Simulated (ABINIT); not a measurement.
# AlP (P6_3mc): G0W0 with ABINIT, start to end, part 2 of 3

How does a plane-wave GW calculation on AlP (P6_3mc) run from the first input to the gap?

ABINIT 10.8.3; LDA and many-body steps on it, plane waves. Known limits of the many-body steps: not at the basis limit; coarse k mesh.

So far. Step 2 (Ground state): The gap is indirect, with the least direct gap 0.45 eV higher.

## (3) Bands along the symmetry lines

Level of this step: DFT, LDA, plane waves, norm-conserving pseudopotentials (ABINIT).

The cheap functional maps the bands first; the places of the edges decide which points the dearer methods must see.

run.abi reads:

```
acell 3*1.0 Angstrom
rprim 
  3.863482788917 0.000000000021 0.000000000000
  -1.931741394477 3.345874242275 0.000000000000
  0.000000000000 0.000000000000 6.341443150000
ntypat 2
znucl 13 15
natom 4
typat 1 1 2 2
xred 
  0.333333333333 0.666666666667 0.000069000000
  0.666666666667 0.333333333333 0.500069000000
  0.333333333333 0.666666666667 0.374931000000
  0.666666666667 0.333333333333 0.874931000000
pp_dirpath "pseudos"
pseudos "Al.upf, P.upf"
ecut 18
iscf -2
irdden 1
kptopt 0
nkpt 75
kpt 
  0.00000000 0.00000000 0.00000000
  0.06250000 0.00000000 0.00000000
  0.12500000 0.00000000 0.00000000
  0.18750000 0.00000000 0.00000000
  0.25000000 0.00000000 0.00000000
  0.31250000 0.00000000 0.00000000
  0.37500000 0.00000000 0.00000000
  0.43750000 0.00000000 0.00000000
  0.50000000 0.00000000 0.00000000
  0.47916667 0.04166667 0.00000000
  0.45833333 0.08333333 0.00000000
  0.43750000 0.12500000 0.00000000
  0.41666666 0.16666666 0.00000000
  0.39583333 0.20833333 0.00000000
  0.37500000 0.25000000 0.00000000
  0.35416666 0.29166666 0.00000000
  0.33333333 0.33333333 0.00000000
  0.29166666 0.29166666 0.00000000
  0.25000000 0.25000000 0.00000000
  0.20833333 0.20833333 0.00000000
  0.16666666 0.16666666 0.00000000
  0.12500000 0.12500000 0.00000000
  0.08333333 0.08333333 0.00000000
  0.04166667 0.04166667 0.00000000
  0.00000000 0.00000000 0.00000000
  0.00000000 0.00000000 0.06250000
  0.00000000 0.00000000 0.12500000
  0.00000000 0.00000000 0.18750000
  0.00000000 0.00000000 0.25000000
  0.00000000 0.00000000 0.31250000
  0.00000000 0.00000000 0.37500000
  0.00000000 0.00000000 0.43750000
  0.00000000 0.00000000 0.50000000
  0.06250000 0.00000000 0.50000000
  0.12500000 0.00000000 0.50000000
  0.18750000 0.00000000 0.50000000
  0.25000000 0.00000000 0.50000000
  0.31250000 0.00000000 0.50000000
  0.37500000 0.00000000 0.50000000
  0.43750000 0.00000000 0.50000000
  0.50000000 0.00000000 0.50000000
  0.47916667 0.04166667 0.50000000
  0.45833333 0.08333333 0.50000000
  0.43750000 0.12500000 0.50000000
  0.41666666 0.16666666 0.50000000
  0.39583333 0.20833333 0.50000000
  0.37500000 0.25000000 0.50000000
  0.35416666 0.29166666 0.50000000
  0.33333333 0.33333333 0.50000000
  0.29166666 0.29166666 0.50000000
  0.25000000 0.25000000 0.50000000
  0.20833333 0.20833333 0.50000000
  0.16666666 0.16666666 0.50000000
  0.12500000 0.12500000 0.50000000
  0.08333333 0.08333333 0.50000000
  0.04166667 0.04166667 0.50000000
  0.00000000 0.00000000 0.50000000
  0.50000000 0.00000000 0.50000000
  0.50000000 0.00000000 0.43750000
  0.50000000 0.00000000 0.37500000
  0.50000000 0.00000000 0.31250000
  0.50000000 0.00000000 0.25000000
  0.50000000 0.00000000 0.18750000
  0.50000000 0.00000000 0.12500000
  0.50000000 0.00000000 0.06250000
  0.50000000 -0.00000000 0.00000000
  0.33333333 0.33333333 0.50000000
  0.33333333 0.33333333 0.43750000
  0.33333333 0.33333333 0.37500000
  0.33333333 0.33333333 0.31250000
  0.33333333 0.33333333 0.25000000
  0.33333333 0.33333333 0.18750000
  0.33333333 0.33333333 0.12500000
  0.33333333 0.33333333 0.06250000
  0.33333333 0.33333333 0.00000000
istwfk *1
nband 15
nbdbuf 2
tolwfr 1e-08
nstep 40
prtwf 0
prtvol 0
indata_prefix "in"
outdata_prefix "out"
tmpdata_prefix "tmp"
```

The run is started by

```console
> OMP_NUM_THREADS=1 mpirun -n 4 abinit run.abi > log
```

Numbers of over 12 decimals in the logs are rounded to 6 here.

The program printed:

```text
.Version 10.8.3 of ABINIT. v10.8.2 released Aug 2026.

 Symmetries : space group P6_3 m c (#186); Bravais hP (primitive hexag.)
[... echo of the input left out ...]
== DATASET  1 ==================================================================
-   mpi_nproc: 4, omp_nthreads: 1 (-1 if OMP is not activated)

--- !DatasetInfo
iteration_state: {dtset: 1, }
dimensions: {natom: 4, nkpt: 75, mband: 15, nsppol: 1, nspinor: 1, nspden: 1, mpw: 2045, }
cutoff_energies: {ecut:  18.0, pawecutdg:  -1.0, }
electrons: {nelect:   1.60000000E+01, charge:   0.00000000E+00, occopt:   1.00000000E+00, tsmear:   1.00000000E-02, }

 Real(R)+Recip(G) space primitive vectors, cartesian coordinates (Bohr,Bohr^-1):
 R(1)=  7.3009244  0.0000000  0.0000000  G(1)=  0.1369690  0.0790791  0.0000000
 R(2)= -3.6504622  6.3227860  0.0000000  G(2)=  0.0000000  0.1581581  0.0000000
 R(3)=  0.0000000  0.0000000 11.9835908  G(3)=  0.0000000  0.0000000  0.0834474
 Unit cell volume ucvol=  5.5318870E+02 bohr^3
 Angles (23,13,12)=  9.00000000E+01  9.00000000E+01  1.20000000E+02 degrees

 getcut: wavevector=  0.0000  0.0000  0.0000  ngfft=  30  30  48
         ecut(hartree)=     18.000   => boxcut(ratio)=   2.09726

--- Pseudopotential description ------------------------------------------------
- Al Generated using ONCVPSP code by D. R. Hamann
- 13.00000   3.00000  180309                  znucl, zion, pspdat
12 -1012 2 -1 1854                            pspcod,pspxc,lmax,lloc,mmax
     nproj     2     2     2
  pspatm : epsatm=    0.57439143
         --- l  ekb(1:nproj) -->
             0    5.725870    0.726131
             1    6.190420    0.914022
             2   -4.229503   -0.925599
 pspatm: atomic psp has been read  and splines computed

- P Generated using ONCVPSP code by D. R. Hamann
- 15.00000   5.00000  180309                  znucl, zion, pspdat
12 -1012 2 -1 1298                            pspcod,pspxc,lmax,lloc,mmax
     nproj     2     2     2
  pspatm : epsatm=    7.03163270
         --- l  ekb(1:nproj) -->
[...]
pspatm: atomic psp has been read  and splines computed

--------------------------------------------------------------------------------

================================================================================
 prteigrs : about to open file out_EIG
 Non-SCF case, kpt    1 (  0.00000  0.00000  0.00000), residuals and eigenvalues=
  3.92E-09  4.94E-09  3.24E-09  3.22E-09  7.61E-09  2.46E-09  4.23E-09  7.47E-09
  5.73E-09  4.76E-09  5.08E-09  5.87E-09  3.69E-09  3.87E-07  8.69E-06
 -2.7416E-01 -2.1250E-01 -5.6472E-02  1.1733E-01  1.1733E-01  1.4737E-01
  1.5160E-01  1.5160E-01  2.3453E-01  2.6361E-01  3.0418E-01  3.0418E-01
[...]
Non-SCF case, kpt    2 (  0.06250  0.00000  0.00000), residuals and eigenvalues=
  9.52E-09  3.89E-09  3.92E-09  7.70E-09  2.31E-09  3.15E-09  8.28E-09  8.54E-09
[...]
Non-SCF case, kpt   74 (  0.33333  0.33333  0.06250), residuals and eigenvalues=
[...]
Non-SCF case, kpt   75 (  0.33333  0.33333  0.00000), residuals and eigenvalues=
[...]
-1.9496E-01 -1.9496E-01 -2.0085E-02 -2.0085E-02 -7.3209E-04  5.5162E-02
  5.5162E-02  6.1279E-02  2.2885E-01  3.7239E-01  3.7239E-01  3.7427E-01
[...]
--- !ResultsGS
iteration_state: {dtset: 1, }
comment   : Summary of ground state results
lattice_vectors:
- [  7.3009244,   0.0000000,   0.0000000, ]
- [ -3.6504622,   6.3227860,   0.0000000, ]
- [  0.0000000,   0.0000000,  11.9835908, ]
lattice_lengths: [   7.30092,    7.30092,   11.98359, ]
lattice_angles: [ 90.000,  90.000, 120.000, ] # degrees, (23, 13, 12)
lattice_volume:   5.5318870E+02
convergence: {deltae:  0.000E+00, res2:  0.000E+00, residm:  9.994E-09, diffor:  0.000E+00, }
etotal    :  -1.87230185E+01
entropy   :   0.00000000E+00
fermie    :   1.51598032E-01
cartesian_stress_tensor: null
pressure_GPa: null
xred      :
- [  3.3333E-01,   6.6667E-01,   6.9000E-05, Al]
- [  6.6667E-01,   3.3333E-01,   5.0007E-01, Al]
- [  3.3333E-01,   6.6667E-01,   3.7493E-01,  P]
- [  6.6667E-01,   3.3333E-01,   8.7493E-01,  P]
cartesian_forces: null
force_length_stats: {min: null, max: null, mean: null, }

 Integrated electronic density in atomic spheres:
 ------------------------------------------------
 Atom  Sphere_radius  Integrated_density
[...]
================================================================================

 ----iterations are completed or convergence reached----

 Mean square residual over all n,k,spin=   57.390E-10; max=  99.942E-10
 reduced coordinates (array xred) for    4 atoms
[...]
0.333333333333      0.666666666667      0.374931000000
       0.666666666667      0.333333333333      0.874931000000

 cartesian coordinates (angstrom) at end:
    1     -1.233e-11     2.230583     0.00043756
    2      1.931741     1.115291     3.171159
    3     -1.233e-11     2.230583     2.377604
    4      1.931741     1.115291     5.548325
 length scales=  1.889726125908  1.889726125908  1.889726125908 bohr
              =  1.000000000000  1.000000000000  1.000000000000 angstroms
 prteigrs : about to open file out_EIG
 Eigenvalues (hartree) for nkpt=  75  k points:
 kpt#   1, nband= 15, wtk=  1.00000, kpt=  0.0000  0.0000  0.0000 (reduced coord)
[...]
kpt#   2, nband= 15, wtk=  1.00000, kpt=  0.0625  0.0000  0.0000 (reduced coord)
[...]
kpt#   3, nband= 15, wtk=  1.00000, kpt=  0.1250  0.0000  0.0000 (reduced coord)
[...]
kpt#  74, nband= 15, wtk=  1.00000, kpt=  0.3333  0.3333  0.0625 (reduced coord)
  -0.19489   -0.19489   -0.02131   -0.02131   -0.00033    0.05719    0.05719    0.06027
   0.23076    0.36062    0.36062    0.37422    0.39341    0.39341    0.43507
 kpt#  75, nband= 15, wtk=  1.00000, kpt=  0.3333  0.3333  0.0000 (reduced coord)
  -0.19496   -0.19496   -0.02009   -0.02009   -0.00073    0.05516    0.05516    0.06128
   0.22885    0.37239    0.37239    0.37427    0.38796    0.38796    0.42825

== END DATASET(S) ==============================================================
================================================================================

 -outvars: echo values of variables after computation  --------
            nband          15
             nkpt          75
          spgroup         186
 [... the other variables as echoed above ...]

 Calculation completed.
```

Wall time 9.1 s (4 MPI ranks of Arm Neoverse V2, shared host); peak memory 0.27 GiB; 36 s of CPU time.

This step gave:

- gap: 1.808 eV
- k of the valence top: 0, 0, 0
- k of the conduction bottom: 0.5, 0, 0
- least direct gap: 2.257 eV

The gap is 1.808 eV, as in the run before at this level.

Electronic bands along the path, in eV, zero at the top of the highest filled band; v1 is the highest filled band, c1 the lowest empty one:

```
    point     v4     v3     v2     v1    c1    c2    c3    c4
        Γ  -0.93  -0.12   0.00   0.00  2.26  3.05  4.15  4.15
  halfway  -2.50  -1.69  -0.74  -0.45  2.52  3.97  4.36  4.91
        M  -3.54  -2.20  -2.07  -0.86  1.81  3.27  3.87  4.65
  halfway  -3.55  -2.95  -2.16  -1.75  2.66  3.43  5.02  5.29
        K  -4.15  -2.62  -2.62  -2.46  2.10  6.01  6.01  6.06
  halfway  -3.04  -2.15  -1.00  -0.89  3.61  3.92  4.49  4.58
        Γ  -0.93  -0.12   0.00   0.00  2.26  3.05  4.15  4.15
  halfway  -0.82  -0.82  -0.16  -0.16  2.47  3.73  4.26  4.26
        A  -0.51  -0.51  -0.51  -0.51  3.08  3.08  4.67  4.67
  halfway  -1.97  -1.97  -1.17  -1.17  2.91  2.91  4.68  4.68
        L  -1.67  -1.67  -1.64  -1.64  2.17  2.17  3.18  3.18
  halfway  -2.76  -2.76  -1.36  -1.36  2.75  2.75  4.18  4.18
        H  -3.49  -3.49  -1.24  -1.24  2.99  2.99  4.60  4.60
  halfway  -1.97  -1.97  -1.68  -1.68  3.55  3.55  4.82  4.82
        A  -0.51  -0.51  -0.51  -0.51  3.08  3.08  4.67  4.67
jump to L  -1.67  -1.67  -1.64  -1.64  2.17  2.17  3.18  3.18
  halfway  -2.85  -2.05  -1.55  -1.13  2.02  2.19  3.98  4.58
        M  -3.54  -2.20  -2.07  -0.86  1.81  3.27  3.87  4.65
jump to H  -3.49  -3.49  -1.24  -1.24  2.99  2.99  4.60  4.60
  halfway  -3.97  -2.83  -1.94  -1.94  2.86  4.12  4.12  5.95
        K  -4.15  -2.62  -2.62  -2.46  2.10  6.01  6.01  6.06
```

## (4) Empty states on the mesh, 3×3×2 mesh, 91 bands

The sums over transitions need many empty states on a uniform mesh; this step solves for them.

run.abi reads:

```
acell 3*1.0 Angstrom
rprim 
  3.863482788917 0.000000000021 0.000000000000
  -1.931741394477 3.345874242275 0.000000000000
  0.000000000000 0.000000000000 6.341443150000
ntypat 2
znucl 13 15
natom 4
typat 1 1 2 2
xred 
  0.333333333333 0.666666666667 0.000069000000
  0.666666666667 0.333333333333 0.500069000000
  0.333333333333 0.666666666667 0.374931000000
  0.666666666667 0.333333333333 0.874931000000
pp_dirpath "pseudos"
pseudos "Al.upf, P.upf"
ecut 18
ngkpt 3 3 2
nshiftk 1
shiftk 0 0 0
kptopt 1
chksymbreak 0
irdden 1
istwfk *1
nband 91
prtvol 0
optdriver 6
gwr_task "HDIAGO"
paral_kgb 0
occopt 1
indata_prefix "in"
outdata_prefix "out"
tmpdata_prefix "tmp"
```

The program printed:

```text
[banner, memory and clock lines left out]
.Version 10.8.3 of ABINIT. v10.8.2 released Aug 2026.

 Symmetries : space group P6_3 m c (#186); Bravais hP (primitive hexag.)
[... echo of the input left out ...]
== DATASET  1 ==================================================================
-   mpi_nproc: 4, omp_nthreads: 1 (-1 if OMP is not activated)

--- !DatasetInfo
iteration_state: {dtset: 1, }
dimensions: {natom: 4, nkpt: 6, mband: 91, nsppol: 1, nspinor: 1, nspden: 1, mpw: 2040, }
cutoff_energies: {ecut:  18.0, pawecutdg:  -1.0, }
electrons: {nelect:   1.60000000E+01, charge:   0.00000000E+00, occopt:   1.00000000E+00, tsmear:   1.00000000E-02, }

.Using double precision arithmetic; gwpc =  8

- Reading GS density from: in_DEN

--- Pseudopotential description ------------------------------------------------
- Al Generated using ONCVPSP code by D. R. Hamann
- 13.00000   3.00000  180309                  znucl, zion, pspdat
12 -1012 2 -1 1854                            pspcod,pspxc,lmax,lloc,mmax
     nproj     2     2     2
  pspatm : epsatm=    0.57439143
         --- l  ekb(1:nproj) -->
             0    5.725870    0.726131
             1    6.190420    0.914022
             2   -4.229503   -0.925599
 pspatm: atomic psp has been read  and splines computed

- P Generated using ONCVPSP code by D. R. Hamann
- 15.00000   5.00000  180309                  znucl, zion, pspdat
12 -1012 2 -1 1298                            pspcod,pspxc,lmax,lloc,mmax
     nproj     2     2     2
  pspatm : epsatm=    7.03163270
         --- l  ekb(1:nproj) -->
             0    6.795192    1.078292
             1    3.452929    0.907117
             2   -3.024864   -0.802189
 pspatm: atomic psp has been read  and splines computed

   2.43392772E+02                                ecore*ucvol(ha*bohr**3)

 Total charge density [el/Bohr^3]
)     Maximum=    1.2380E-01  at reduced coord.    0.8667    0.4333    0.9167
)     Minimum=    9.8850E-04  at reduced coord.    0.3333    0.6667    0.3750
   Integrated=    1.6000E+01

 === KS gaps after direct diagonalization ===
 Indirect band gap semiconductor
 Fundamental gap:     2.102 (eV)
   VBM:     4.125 (eV) at k: [ 0.0000E+00,  0.0000E+00,  0.0000E+00]
   CBM:     6.227 (eV) at k: [ 3.3333E-01,  3.3333E-01,  0.0000E+00]
 Direct gap:         2.257 (eV) at k: [ 0.0000E+00,  0.0000E+00,  0.0000E+00]

== END DATASET(S) ==============================================================

 -outvars: echo values of variables after computation  --------
           etotal      0.0000000000E+00
            nband          91
             nkpt           6
          spgroup         186
 [... the other variables as echoed above ...]

 Calculation completed.
```

Run time: 12 s. Hardware: 4 MPI ranks; peak memory 1.1 GiB.

Numbers from this step:

- gap: 2.102 eV
- k of the valence top: 0, 0, 0
- k of the conduction bottom: 0.3333, 0.3333, 0
- least direct gap: 2.257 eV
- k points computed: 6
- lowest point of the top converged band, above the valence top: 45.04 eV

On this mesh the gap is 2.102 eV. The earlier step found 1.808 eV, so this mesh misses an edge.

## (5) Screening, 3×3×2 mesh, 83 bands, screening to 106.1 eV

The RPA dielectric matrix is built and inverted for each q.

This step: RPA screening on LDA, plane waves, norm-conserving pseudopotentials.

run.abi, as its differences from that of step 4:

```diff
@@ -22,10 +22,11 @@
 chksymbreak 0
-irdden 1
 istwfk *1
-nband 91
-prtvol 0
-optdriver 6
-gwr_task "HDIAGO"
-paral_kgb 0
 occopt 1
+irdwfk 1
+optdriver 3
+nband 83
+ecuteps 3.9
+inclvkb 2
+awtr 1
+symchi 1
 indata_prefix "in"
```

The program printed:

```text
.Version 10.8.3 of ABINIT. v10.8.2 released Aug 2026.

 Symmetries : space group P6_3 m c (#186); Bravais hP (primitive hexag.)
[... echo of the input left out ...]
== DATASET  1 ==================================================================
-   mpi_nproc: 4, omp_nthreads: 1 (-1 if OMP is not activated)

--- !DatasetInfo
iteration_state: {dtset: 1, }
dimensions: {natom: 4, nkpt: 6, mband: 83, nsppol: 1, nspinor: 1, nspden: 1, mpw: 2040, }
cutoff_energies: {ecut:  18.0, pawecutdg:  -1.0, }
electrons: {nelect:   1.60000000E+01, charge:   0.00000000E+00, occopt:   1.00000000E+00, tsmear:   1.00000000E-02, }

 SCREENING: Calculation of the susceptibility and dielectric matrices

 Based on a program developped by R.W. Godby, V. Olevano, G. Onida, and L. Reining.
 Incorporated in ABINIT by V. Olevano, G.-M. Rignanese, and M. Torrent.
.Using double precision arithmetic ; gwpc =  8

[... cell and pseudopotentials left out ...]
--------------------------------------------------------------------------------

 ==== K-mesh for the wavefunctions ====
 Number of points in the irreducible wedge :     6
[... list of points left out ...]
 Together with 12 symmetry operations and time-reversal symmetry
 yields    18 points in the full Brillouin Zone.

 ==== Q-mesh for the screening function ====
 Number of points in the irreducible wedge :     6
[... list of points left out ...]
 Together with 12 symmetry operations and time-reversal symmetry
 yields    18 points in the full Brillouin Zone.

 setmesh: FFT mesh size selected  =    18x   18x   36
          total number of points  =        11664

 vcoul_init : cutoff-mode = AUXILIARY_FUNCTION
 q-points for optical limit:   1
     1)      0.000010    0.000020    0.000030

- screening: taking advantage of time-reversal symmetry
- Maximum band index for partially occupied states nbvw = 8
- Remaining bands to be divided among processors   nbcw = 75
- Number of bands treated by each node ~18

 Number of electrons calculated from density =   16.0000; Expected =   16.0000
 average of density, n =  0.028923
 r_s =    2.0209
 omega_plasma =   16.4051 [eV]

 calculating chi0 at frequencies [eV] :
  1    0.000000E+00    0.000000E+00
  2    0.000000E+00    1.640510E+01

--------------------------------------------------------------------------------
  q-point number  1        q = ( 0.000000, 0.000000, 0.000000) [r.l.u.]
--------------------------------------------------------------------------------
[... chi0 elements left out ...]
 For q-point:  0.000010 0.000020 0.000030
  dielectric constant =  11.8689
  dielectric constant without local fields =  13.5843

  Average fulfillment of the sum rule on Im[epsilon] for q-point    1 :     76.39  [%]
[... wings left out ...]
  q-point number  2        q = ( 0.333333, 0.000000, 0.000000) [r.l.u.]
--------------------------------------------------------------------------------
[... chi0 elements left out ...]
  Average fulfillment of the sum rule on Im[epsilon] for q-point    2 :     80.52  [%]

 [... 4 further q-points ...]
```

It took 4.5 s on 4 MPI ranks; peak memory 0.39 GiB; 18 s of CPU time.

Numbers from this step:

```
ε∞ with local fields, on this mesh, along the program's q direction : 11.87
the same without local fields                                       : 13.58
plasma frequency                                                    : 16.41 eV
plane waves in the screening matrix                                 : 197
```

Local fields lower ε∞ by 13 %. On a Γ-centred mesh this coarse the value itself is usually too large, while a short band sum pulls it down.

(Part 2 of 3 ends here.)

[Paths, hosts, dates, memory and timing lines, banners, echoed tables and standing remarks are left out of the program output.]

[Logs are printed without paths, hosts, clocks, repeated set-up lines and the standing remarks that a program may print on its own settings, such as how far it seeks lower states.]

[Runs of the session that timed out or met a known fault of the program may be left out.]

[Hosts, paths, dates, database ids (printed as entryN), source tags and the programs' standing remarks are cut or masked in the printed files.]

[G0W0 gaps are taken among the corrected bands and points alone; a level outside them can change the order at an edge.]

[Where the unnamed code stands beside ABINIT at settings called matched, ABINIT's density can come from a denser mesh and the files from another edition; pairs whose starting gaps differed by over 0.03 eV were left out, so agreement reads better than it is.]
